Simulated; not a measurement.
**V_Cl (0) in a 48-atom cell of SrClF (P4/nmm)**

How does the lattice of SrClF (P4/nmm) respond to V_Cl at charge 0, and which states lie at the filling edge? The model is a cell of 48 host atoms with 1 Cl taken out.

Program: an electronic-structure code. Level of theory: plane-wave PAW DFT, LDA; relaxation and single points of a defect supercell. Results are calculated unless marked as measured.

## 1. The starting structure

The cell holds 47 atoms: 16 Sr, 15 Cl and 16 F. Cell: a = 8.036 Å, b = 8.036 Å, c = 13.596 Å, α = 90.0°, β = 90.0°, γ = 90.0°. It derives from SrClF (space group P4/nmm). Nearest the centre at fractional (0.250, 0.500, 0.322): Sr14 at 3.00 Å, Sr1 at 3.03 Å, Sr13 at 3.03 Å, Sr24 at 3.03 Å, Sr36 at 3.03 Å, F22 at 3.15 Å, F11 at 3.15 Å, F23 at 3.15 Å.

Coordinates:

```xyz
47
Lattice="8.0363 0.0000 0.0000 0.0000 8.0363 0.0000 0.0000 0.0000 13.5964" Properties=species:S:1:pos:R:3 pbc="T T T"
Sr    0.0000    2.0091    5.4254
Sr    2.0091    0.0000    1.3728
Cl    2.0091    0.0000    4.3773
Cl    0.0000    2.0091    2.4209
F     2.0091    2.0091    0.0000
F     0.0000    0.0000    0.0000
Sr    0.0000    2.0091   12.2236
Sr    2.0091    0.0000    8.1711
Cl    2.0091    0.0000   11.1756
Cl    0.0000    2.0091    9.2191
F     2.0091    2.0091    6.7982
F     0.0000    0.0000    6.7982
Sr    0.0000    6.0272    5.4254
Sr    2.0091    4.0181    1.3728
Cl    0.0000    6.0272    2.4209
F     2.0091    6.0272    0.0000
F     0.0000    4.0181    0.0000
Sr    0.0000    6.0272   12.2236
Sr    2.0091    4.0181    8.1711
Cl    2.0091    4.0181   11.1756
Cl    0.0000    6.0272    9.2191
F     2.0091    6.0272    6.7982
F     0.0000    4.0181    6.7982
Sr    4.0181    2.0091    5.4254
Sr    6.0272    0.0000    1.3728
Cl    6.0272    0.0000    4.3773
Cl    4.0181    2.0091    2.4209
F     6.0272    2.0091    0.0000
F     4.0181    0.0000    0.0000
Sr    4.0181    2.0091   12.2236
Sr    6.0272    0.0000    8.1711
Cl    6.0272    0.0000   11.1756
Cl    4.0181    2.0091    9.2191
F     6.0272    2.0091    6.7982
F     4.0181    0.0000    6.7982
Sr    4.0181    6.0272    5.4254
Sr    6.0272    4.0181    1.3728
Cl    6.0272    4.0181    4.3773
Cl    4.0181    6.0272    2.4209
F     6.0272    6.0272    0.0000
F     4.0181    4.0181    0.0000
Sr    4.0181    6.0272   12.2236
Sr    6.0272    4.0181    8.1711
Cl    6.0272    4.0181   11.1756
Cl    4.0181    6.0272    9.2191
F     6.0272    6.0272    6.7982
F     4.0181    4.0181    6.7982
```

Known beforehand: the electronic dielectric constant, (3.08, 3.08, 3.02), and the static one, (7.75, 7.75, 7.61), computed on the host (DFPT, PBEsol, on the LDA cell), and a cell off the functional's own equilibrium shifts the ionic part.

The cell's shortest repeat is 8.0 Å.

The run is spin-polarised, with the moment locked to 1 μB.

## 2. Geometry, LDA

Random displacements of about 0.08 Å break the site symmetry at the start, so that the relaxation can reach a distorted minimum if there is one. Forces are taken at the zone centre alone. The electron count is odd, so at least one spin is unpaired; this run locks the moment at 1 μB.

File q0_M1.relax_smeared/input.yaml:

```yaml
crystal:
  lattice:
    - [4.01812889, 0.0, 0.0]
    - [0.0, 4.01812889, 0.0]
    - [0.0, 0.0, 6.79821378]
  atoms:
    - { symbol: Sr, position: [0.0, 0.5, 0.79805875] }
    - { symbol: Sr, position: [0.5, 0.0, 0.20194125] }
    - { symbol: Cl, position: [0.5, 0.0, 0.64389526] }
    - { symbol: Cl, position: [0.0, 0.5, 0.35610474] }
    - { symbol: F, position: [0.5, 0.5, 0.0] }
    - { symbol: F, position: [0.0, 0.0, 0.0] }
  supercell: [2, 2, 2]
  defects: [{ vacancy: 14 }]
basis:
  ecutwfc: 420
  xc_grid: 2
hamiltonian:
  xc: lda
kpoints:
  mp_grid: { grid: [1, 1, 1] }
magnetization:
  spin_polarized: true
  initial_magnetization: 1
  spin_locking: { lock_magnetization: hard }
scf:
  occupations: { method: fermi_dirac, width: 0.01 }
  max_iter: 60
output:
  forces: true
  charged_corrections: { epsilon: [3.08, 3.08, 3.02], static_epsilon: [7.75, 7.75, 7.61] }
relax:
  f_tol: 0.01
  max_steps: 80
  random_displacement: { amplitude: 0.08, seed: 7 }
checkpoint:
  write: "../q0_M1.relax_smeared.run"
  compress: false
  write_wavefunctions: true
  write_every: 100000
```

On the command line:

```console
$ dft run input.yaml --threads 4 --pin off --max-ram 7536MiB --backend cpu --events-out ev --progress --plain --runs-dir out
```

Numbers of over 12 decimals in the logs are rounded to 6 here.

The program printed:

```text
[... repeated set-up lines and file paths are left out, and long positions are rounded to six places ...]
Engine: dft, x86_64-unknown-linux-gnu
Pseudopotentials: kind: paw
Pseudopotential: Sr, paw, valence charge 10, recommended cutoff 420 eV (normal), Sr.paw
Pseudopotential: Cl, paw, valence charge 7, recommended cutoff 420 eV (normal), Cl.paw
Pseudopotential: F, paw, valence charge 7, recommended cutoff 420 eV (normal), F.paw
Functional definition: SPW92
  exchange = slater_x
  correlation = pw_c
Crystal: 47 atoms, lattice volume = 878.077 Å³
Basis set: ecut = 420 eV, 17213 PW (Γ), exchange–correlation on 108×108×192 points (8 copies of the dense FFT grid, shifted against one another)
Bands: 236, of which v1, the nominal top of the filled ones, is band 189 counted from 1 (188 counted from 0)
Symmetry: 1 space group operations
k-points: 1
Non-local potential: Sr, projectors of the file, l = 0: 3, l = 1: 2, l = 2: 2
Non-local potential: Cl, projectors of the file, l = 0: 2, l = 1: 2, l = 2: 2
Non-local potential: F, projectors of the file, l = 0: 2, l = 1: 2, l = 2: 1
PAW form: soft (Blöchl's): semilocal exchange-correlation on the pseudo side does not see the compensation charge
PAW frozen core: Sr, regenerated for the run's functional, and the local potential with it (the file was generated under x = pbe(κ = 0.804, μ = 0.219515), c = pbe(β = 0.066725))
PAW frozen core: Cl, regenerated for the run's functional, and the local potential with it (the file was generated under x = pbe(κ = 0.804, μ = 0.219515), c = pbe(β = 0.066725))
PAW frozen core: F, regenerated for the run's functional, and the local potential with it (the file was generated under x = pbe(κ = 0.804, μ = 0.219515), c = pbe(β = 0.066725))
PAW one-centre angular grid: Sr, 110 points (default); XC on 64 Gauss nodes
PAW one-centre angular grid: Cl, 110 points (default); XC on 64 Gauss nodes
PAW one-centre angular grid: F, 110 points (default); XC on 64 Gauss nodes
Initial density: superposition of atomic densities (chi_scale 0.1, normalization cell, long waves kept (reshape's long-wave potential 0.33 eV rms))
Starting moments: Σ|m| = 1 μB on 47 of 47 sites
Initial wavefunctions: pseudopotential atomic-orbital guess
Functional: x = slater, c = lda
SCF iter   1: F=—  HF=-83640.523512 eV  |F-HF|=—  |Δ(HF+E_count)|=         —  Δρ=8.36e-2 (↑8.36e-2 ↓8.27e-2)  dr2=2.46e2  dr2_m=3.26e-2  M=1.000 μB ∫|m|=1.033 μB  β_m=0.30  ethr=3.10e-3  ⟨swp⟩=8.0  Hψ=2518  notcnv=0  defer=68
preconditioner: auto → Resta (q_TF=auto, 2.370 Å⁻¹)  ε∞=3.7  [insulator: Δε(μ)=0.814 eV  Ē_g=14.139 eV  σ=0.010 eV  W_gap=1.00  n_scr=182 (ndim 8)  ℏωp=23.3 eV  f_vac=0.001  D(μ)=0.00/eV (n_scr^D=0)  ε∞_Penn≈3.7]
spin=Collinear: Resta preconditioning applied to the charge; magnetization (m = ρ↑ − ρ↓) channel mixes plain (no charge-response kernel on spin).
SCF iter   2: F=—  HF=-83589.774524 eV  |F-HF|=—  |Δ(HF+E_count)|=    5.07e1  Δρ=1.84e-2 (↑1.84e-2 ↓1.82e-2)  dr2=2.37e1  dr2_m=2.14e-2  M=1.000 μB ∫|m|=1.027 μB  β_m=0.34  ethr=3.10e-3  ⟨swp⟩=4.0  Hψ=1111  notcnv=0  defer=82
SCF iter   3: F=—  HF=-83583.808966 eV  |F-HF|=—  |Δ(HF+E_count)|=    5.97e0  Δρ=1.11e-2 (↑1.08e-2 ↓1.11e-2)  dr2=7.97e0  dr2_m=8.89e-3  M=1.000 μB ∫|m|=1.024 μB  β_m=0.60  ethr=3.10e-3  ⟨swp⟩=3.0  Hψ=791  notcnv=0  defer=84
SCF iter   4: F=—  HF=-83580.654471 eV  |F-HF|=—  |Δ(HF+E_count)|=    3.15e0  Δρ=3.64e-3 (↑3.58e-3 ↓3.64e-3)  dr2=2.87e-1  dr2_m=1.67e-4  M=1.000 μB ∫|m|=1.024 μB  β_m=0.73  ethr=2.11e-3  ⟨swp⟩=4.5  Hψ=796  notcnv=0  defer=84
SCF iter   5: F=—  HF=-83580.642550 eV  |F-HF|=—  |Δ(HF+E_count)|=   1.19e-2  Δρ=2.36e-3 (↑2.35e-3 ↓2.36e-3)  dr2=1.14e-1  dr2_m=2.57e-5  M=1.000 μB ∫|m|=1.024 μB  β_m=0.65  ethr=7.61e-5  ⟨swp⟩=3.5  Hψ=907  notcnv=0  defer=86
SCF iter   6: F=—  HF=-83580.616266 eV  |F-HF|=—  |Δ(HF+E_count)|=   2.63e-2  Δρ=3.21e-4 (↑3.21e-4 ↓3.21e-4)  dr2=3.49e-3  dr2_m=3.17e-6  M=1.000 μB ∫|m|=1.024 μB  β_m=0.68  ethr=3.03e-5  ⟨swp⟩=3.5  Hψ=749  notcnv=0  defer=86
SCF iter   7: F=—  HF=-83580.617385 eV  |F-HF|=—  |Δ(HF+E_count)|=   1.12e-3  Δρ=1.08e-4 (↑1.08e-4 ↓1.08e-4)  dr2=3.62e-4  dr2_m=4.80e-7  M=1.000 μB ∫|m|=1.024 μB  β_m=0.84  ethr=9.25e-7  ⟨swp⟩=3.0  Hψ=726  notcnv=0  defer=86
SCF iter   8: F=—  HF=-83580.619289 eV  |F-HF|=—  |Δ(HF+E_count)|=   1.90e-3  Δρ=4.39e-5 (↑4.30e-5 ↓4.39e-5)  dr2=5.15e-5  dr2_m=3.63e-8  M=1.000 μB ∫|m|=1.024 μB  β_m=0.78  ethr=9.60e-8  ⟨swp⟩=2.5  Hψ=929  notcnv=0  defer=86
SCF iter   9: F=—  HF=-83580.619282 eV  |F-HF|=—  |Δ(HF+E_count)|=   7.04e-6  Δρ=2.04e-5 (↑2.03e-5 ↓2.04e-5)  dr2=1.09e-5  dr2_m=1.66e-8  M=1.000 μB ∫|m|=1.024 μB  β_m=0.72  ethr=1.37e-8  ⟨swp⟩=2.0  Hψ=729  notcnv=0  defer=86
SCF iter  10: F=-83580.619280 eV  HF=-83580.619280 eV  |F-HF|=3.10e-8  |Δ(HF+E_count)|=   1.30e-6  Δρ=3.77e-6 (↑3.57e-6 ↓3.77e-6)  dr2=6.85e-7  dr2_m=3.18e-9  M=1.000 μB ∫|m|=1.024 μB  ethr=6.63e-10  ⟨swp⟩=4.5  Hψ=1392  notcnv=0
SCF 1 converged in 10 iterations: F = -83580.619280 eV  dr2 = 6.85e-7
  greatest PAW one-centre occupation: 0.987 electrons in one spin orbital (limit 2), on the Sr atom at site 35 (counted from 0), in its partial waves of l = 0
relax step   1: F+E_penalty+E_count = -83580.61928041 eV  Δ(F+E_penalty+E_count) = +0.000e0 eV  max|allowed force component| = 7.251e-1 eV/Å  Δτ_max = 0.0000 Å  (10 SCF iters, dr2 threshold 2.50e-6 eV, accepted)
[... the SCF cycles and remarks between the steps are left out from here to the last step ...]
relax step   2: F+E_penalty+E_count = -83581.00371567 eV  Δ(F+E_penalty+E_count) = -3.844e-1 eV  max|allowed force component| = 4.562e-1 eV/Å  Δτ_max = 0.1730 Å  (7 SCF iters, dr2 threshold 3.29e-5 eV, accepted)
relax step   3: F+E_penalty+E_count = -83581.29919457 eV  Δ(F+E_penalty+E_count) = -2.955e-1 eV  max|allowed force component| = 3.195e-2 eV/Å  Δτ_max = 0.0871 Å  (6 SCF iters, dr2 threshold 1.30e-5 eV, accepted)
relax step   4: F+E_penalty+E_count = -83581.30019236 eV  Δ(F+E_penalty+E_count) = -9.978e-4 eV  max|allowed force component| = 1.276e-2 eV/Å  Δτ_max = 0.0088 Å  (6 SCF iters, accepted)
SCF iter   1: F=—  HF=-83581.298749 eV  |F-HF|=—  |Δ(HF+E_count)|=         —  Δρ=5.27e-5 (↑5.27e-5 ↓5.19e-5)  dr2=1.39e-4  dr2_m=2.41e-7  M=1.000 μB ∫|m|=1.024 μB  β_m=0.30  ethr=2.64e-7  ⟨swp⟩=5.5  Hψ=1269  notcnv=0  defer=86
SCF iter   2: F=—  HF=-83581.298756 eV  |F-HF|=—  |Δ(HF+E_count)|=   6.65e-6  Δρ=3.32e-5 (↑3.32e-5 ↓3.29e-5)  dr2=5.56e-5  dr2_m=1.01e-7  M=1.000 μB ∫|m|=1.024 μB  β_m=0.54  ethr=3.68e-8  ⟨swp⟩=1.5  Hψ=545  notcnv=0  defer=86
SCF iter   3: F=—  HF=-83581.300279 eV  |F-HF|=—  |Δ(HF+E_count)|=   1.52e-3  Δρ=8.51e-6 (↑8.50e-6 ↓8.51e-6)  dr2=2.79e-6  dr2_m=9.42e-10  M=1.000 μB ∫|m|=1.024 μB  β_m=0.55  ethr=1.48e-8  ⟨swp⟩=2.0  Hψ=697  notcnv=0  defer=86
SCF iter   4: F=—  HF=-83581.300278 eV  |F-HF|=—  |Δ(HF+E_count)|=   7.65e-7  Δρ=3.24e-6 (↑3.24e-6 ↓3.24e-6)  dr2=3.04e-7  dr2_m=6.86e-10  M=1.000 μB ∫|m|=1.024 μB  β_m=0.66  ethr=7.40e-10  ⟨swp⟩=2.0  Hψ=727  notcnv=0  defer=86
SCF iter   5: F=-83581.300278 eV  HF=-83581.300278 eV  |F-HF|=4.70e-9  |Δ(HF+E_count)|=   6.52e-8  Δρ=8.81e-7 (↑8.54e-7 ↓8.81e-7)  dr2=1.99e-8  dr2_m=1.54e-10  M=1.000 μB ∫|m|=1.024 μB  ethr=2.65e-11  ⟨swp⟩=4.0  Hψ=1421  notcnv=0
SCF 5 converged in 5 iterations: F = -83581.300278 eV  dr2 = 1.99e-8
relax step   5: F+E_penalty+E_count = -83581.30027808 eV  Δ(F+E_penalty+E_count) = -8.572e-5 eV  max|allowed force component| = 9.255e-4 eV/Å  Δτ_max = 0.0016 Å  (5 SCF iters, accepted)
NSCF: frozen V_eff on 1 k-points
the band table was solved once a step of the walk had ended and its energy, with any forces and stress, was formed, with the checks that follow a solve (2200 applications of the Hamiltonian). They found nothing against the state; [...]
SCF converged after 5 iterations
Magnetization: 1.0000 μB (189.0000 up, 188.0000 down)
Absolute magnetization: 1.0237 μB (∫|ρ↑−ρ↓|, with the PAW one-centre terms)
Spin contamination: 0.0006 ħ² per cell (⟨S²⟩ above its minimum at these occupations)
Per-site moments (μB) at R_I (Å): [(0.013349, 1.002438), (0.0003746, 1.004496), (0.00126184, 1.236648), [... 44 left out ...]
Free energy (F): -83581.300278 eV
Harris-Foulkes:  -83581.300278 eV  (|F-HF|=4.70e-9)
Internal energy: -83581.300278 eV  (E = F + TS)
E sigma→0 (E₀):  -83581.300278 eV
Fermi energy:    9.715070 (↑ 9.916815, ↓ 7.492155) eV
--- Per-component energies (eV) ---
  E_band       = -1825.536654
  E_kinetic    = 9679.413915
  E_local      = -24455.113954  (includes V_loc(G=0)·N_el)
  E_nonlocal   = 4965.872229
  E_hartree    = 7898.708436
  E_xc         = -5614.921875
  E_vxc        = -6069.442861  (∫ρ·V_xc dr)
  E_paw        = -53935.543864  (= ΣΔE_a)
  E_vpaw       = -1743.718464  (= ΣTr[D̂ρ^β])
  E_aug_tail   = 0.034046  (compensation charges beyond the density's cutoff)
  E_ewald      = -22129.124781
  E_core_change = 9.375570  (= ΣΔE_core)
  E_smearing   = -0.000000  (= −TS)
  E_closure    = -0.000000  (closes the sum)
  Σ components = -83581.300278   (vs F -83581.300278, Δ=0.00e0)
--- Forces (eV/Å), atoms counted from 1 ---
  atom   1  Sr    -0.00009928    -0.00005622     0.00047087
  atom   2  Sr     0.00002329    -0.00003349    -0.00021529
  [... 1 atom left out ...]
  atom   4  Cl    -0.00006287    -0.00009712     0.00001383
  [... 6 atoms left out ...]
  atom  11  F      0.00004906     0.00033746    -0.00030785
  [... 1 atom left out ...]
  atom  13  Sr    -0.00006309     0.00009257     0.00045348
  atom  14  Sr     0.00004254     0.00005657     0.00040377
  [... 7 atoms left out ...]
  atom  22  F      0.00003352    -0.00032523    -0.00035673
  atom  23  F      0.00027531     0.00001295    -0.00024234
  atom  24  Sr     0.00012860    -0.00013306     0.00046043
  [... 11 atoms left out ...]
  atom  36  Sr     0.00013181     0.00017343     0.00048229
  [... 10 atoms left out ...]
  atom  47  F     -0.00034644    -0.00000776    -0.00038916
  max |Σ_I F_I| component: 2.33e-4 eV/Å
--- Band table (eV) ---
  k-point 0 ↑: bands = ["-26.6219", "-26.6119", "-26.5883", "-26.5678", [... 228 left out ...] "13.6000", "13.6000", "13.6021", "13.6451"]
  k-point 0 ↓: bands = ["-26.6172", "-26.6089", "-26.5875", "-26.5610", [... 228 left out ...] "13.6152", "13.6152", "13.6394", "13.6589"]
--- Relaxed structure (5 steps of the walk, 5 accepted, 0 SCFs on fresh bases) ---
  F+E_penalty+E_count = -83581.30027808 eV   max|allowed force component| = 9.255e-4 eV/Å
  atoms:
    - { symbol: Sr, position: [-8.22364448590077e-5, 0.247732, 0.398108] }
    - { symbol: Sr, position: [0.250669, -0.001525, 0.101162] }
    [... 1 atom left out ...]
    - { symbol: Cl, position: [0.002098, 0.249908, 0.178503] }
    [... 6 atoms left out ...]
    - { symbol: F, position: [0.250661, 0.249948, 0.498008] }
    [... 1 atom left out ...]
    - { symbol: Sr, position: [-8.250852432188099e-5, 0.749221, 0.398108] }
    - { symbol: Sr, position: [0.250667, 0.498474, 0.101646] }
    [... 7 atoms left out ...]
    - { symbol: F, position: [0.250661, 0.747008, 0.498008] }
    - { symbol: F, position: [0.002133, 0.498477, 0.498007] }
    - { symbol: Sr, position: [0.501406, 0.247735, 0.398108] }
    [... 11 atoms left out ...]
    - { symbol: Sr, position: [0.501406, 0.749219, 0.398108] }
    [... 10 atoms left out ...]
    - { symbol: F, position: [0.499192, 0.498478, 0.498010] }
```

Elapsed: 31 s, on 4 threads of Intel Xeon Platinum 8259CL at 2.50GHz (Skylake/Cascade Lake), shared host; peak memory 1.6 GiB.

Relaxation path:

| step | energy less that of the first step (eV) | largest force component (eV/Å) |
| --- | --- | --- |
| 1 | 0.0000 | 0.7251 |
| 2 | -0.3844 | 0.4562 |
| 3 | -0.6799 | 0.0320 |
| 4 | -0.6809 | 0.0128 |
| 5 | -0.6810 | 0.0009 |

The atoms that moved most (Å, from the sites as typed, ahead of the random displacement, the mean shift of all atoms taken out):

| atom | dx | dy | dz | length |
| --- | --- | --- | --- | --- |
| F23 | 0.012 | 0.000 | -0.021 | 0.024 |
| F11 | 0.000 | 0.012 | -0.021 | 0.024 |
| F22 | 0.000 | -0.012 | -0.021 | 0.024 |
| F47 | -0.012 | 0.000 | -0.021 | 0.024 |
| Cl39 | -0.012 | -0.012 | 0.012 | 0.020 |
| Cl15 | 0.012 | -0.012 | 0.012 | 0.020 |
| Cl4 | 0.012 | 0.012 | 0.012 | 0.020 |
| Cl27 | -0.011 | 0.012 | 0.012 | 0.020 |

The largest force component ends at 0.0009 eV/Å, within the tolerance of 0.01 eV/Å. The energy fell by 0.68 eV, counted from the randomly displaced start.

Neighbours of the ideal centre at the end:

| atom | distance (Å) |
| --- | --- |
| Sr14 | 2.995 |
| Sr13 | 3.020 |
| Sr36 | 3.027 |
| Sr1 | 3.037 |
| Sr24 | 3.044 |
| F22 | 3.110 |
| F23 | 3.114 |
| F47 | 3.121 |
| F11 | 3.125 |

[end of part 1 of 2]

[Logs are printed without paths, hosts, clocks, repeated set-up lines and the standing remarks that a program may print on its own settings, such as how far it seeks lower states.]

[Hosts, paths, dates, database ids (printed as entryN), source tags and the programs' standing remarks are cut or masked in the printed files.]

[A defect's name tells the site on which it was built; relaxed atoms can leave that site.]

[For some hosts the program warned that the k-mesh of the response run may be too coarse for force constants and the static dielectric constant; such warnings are not shown here.]
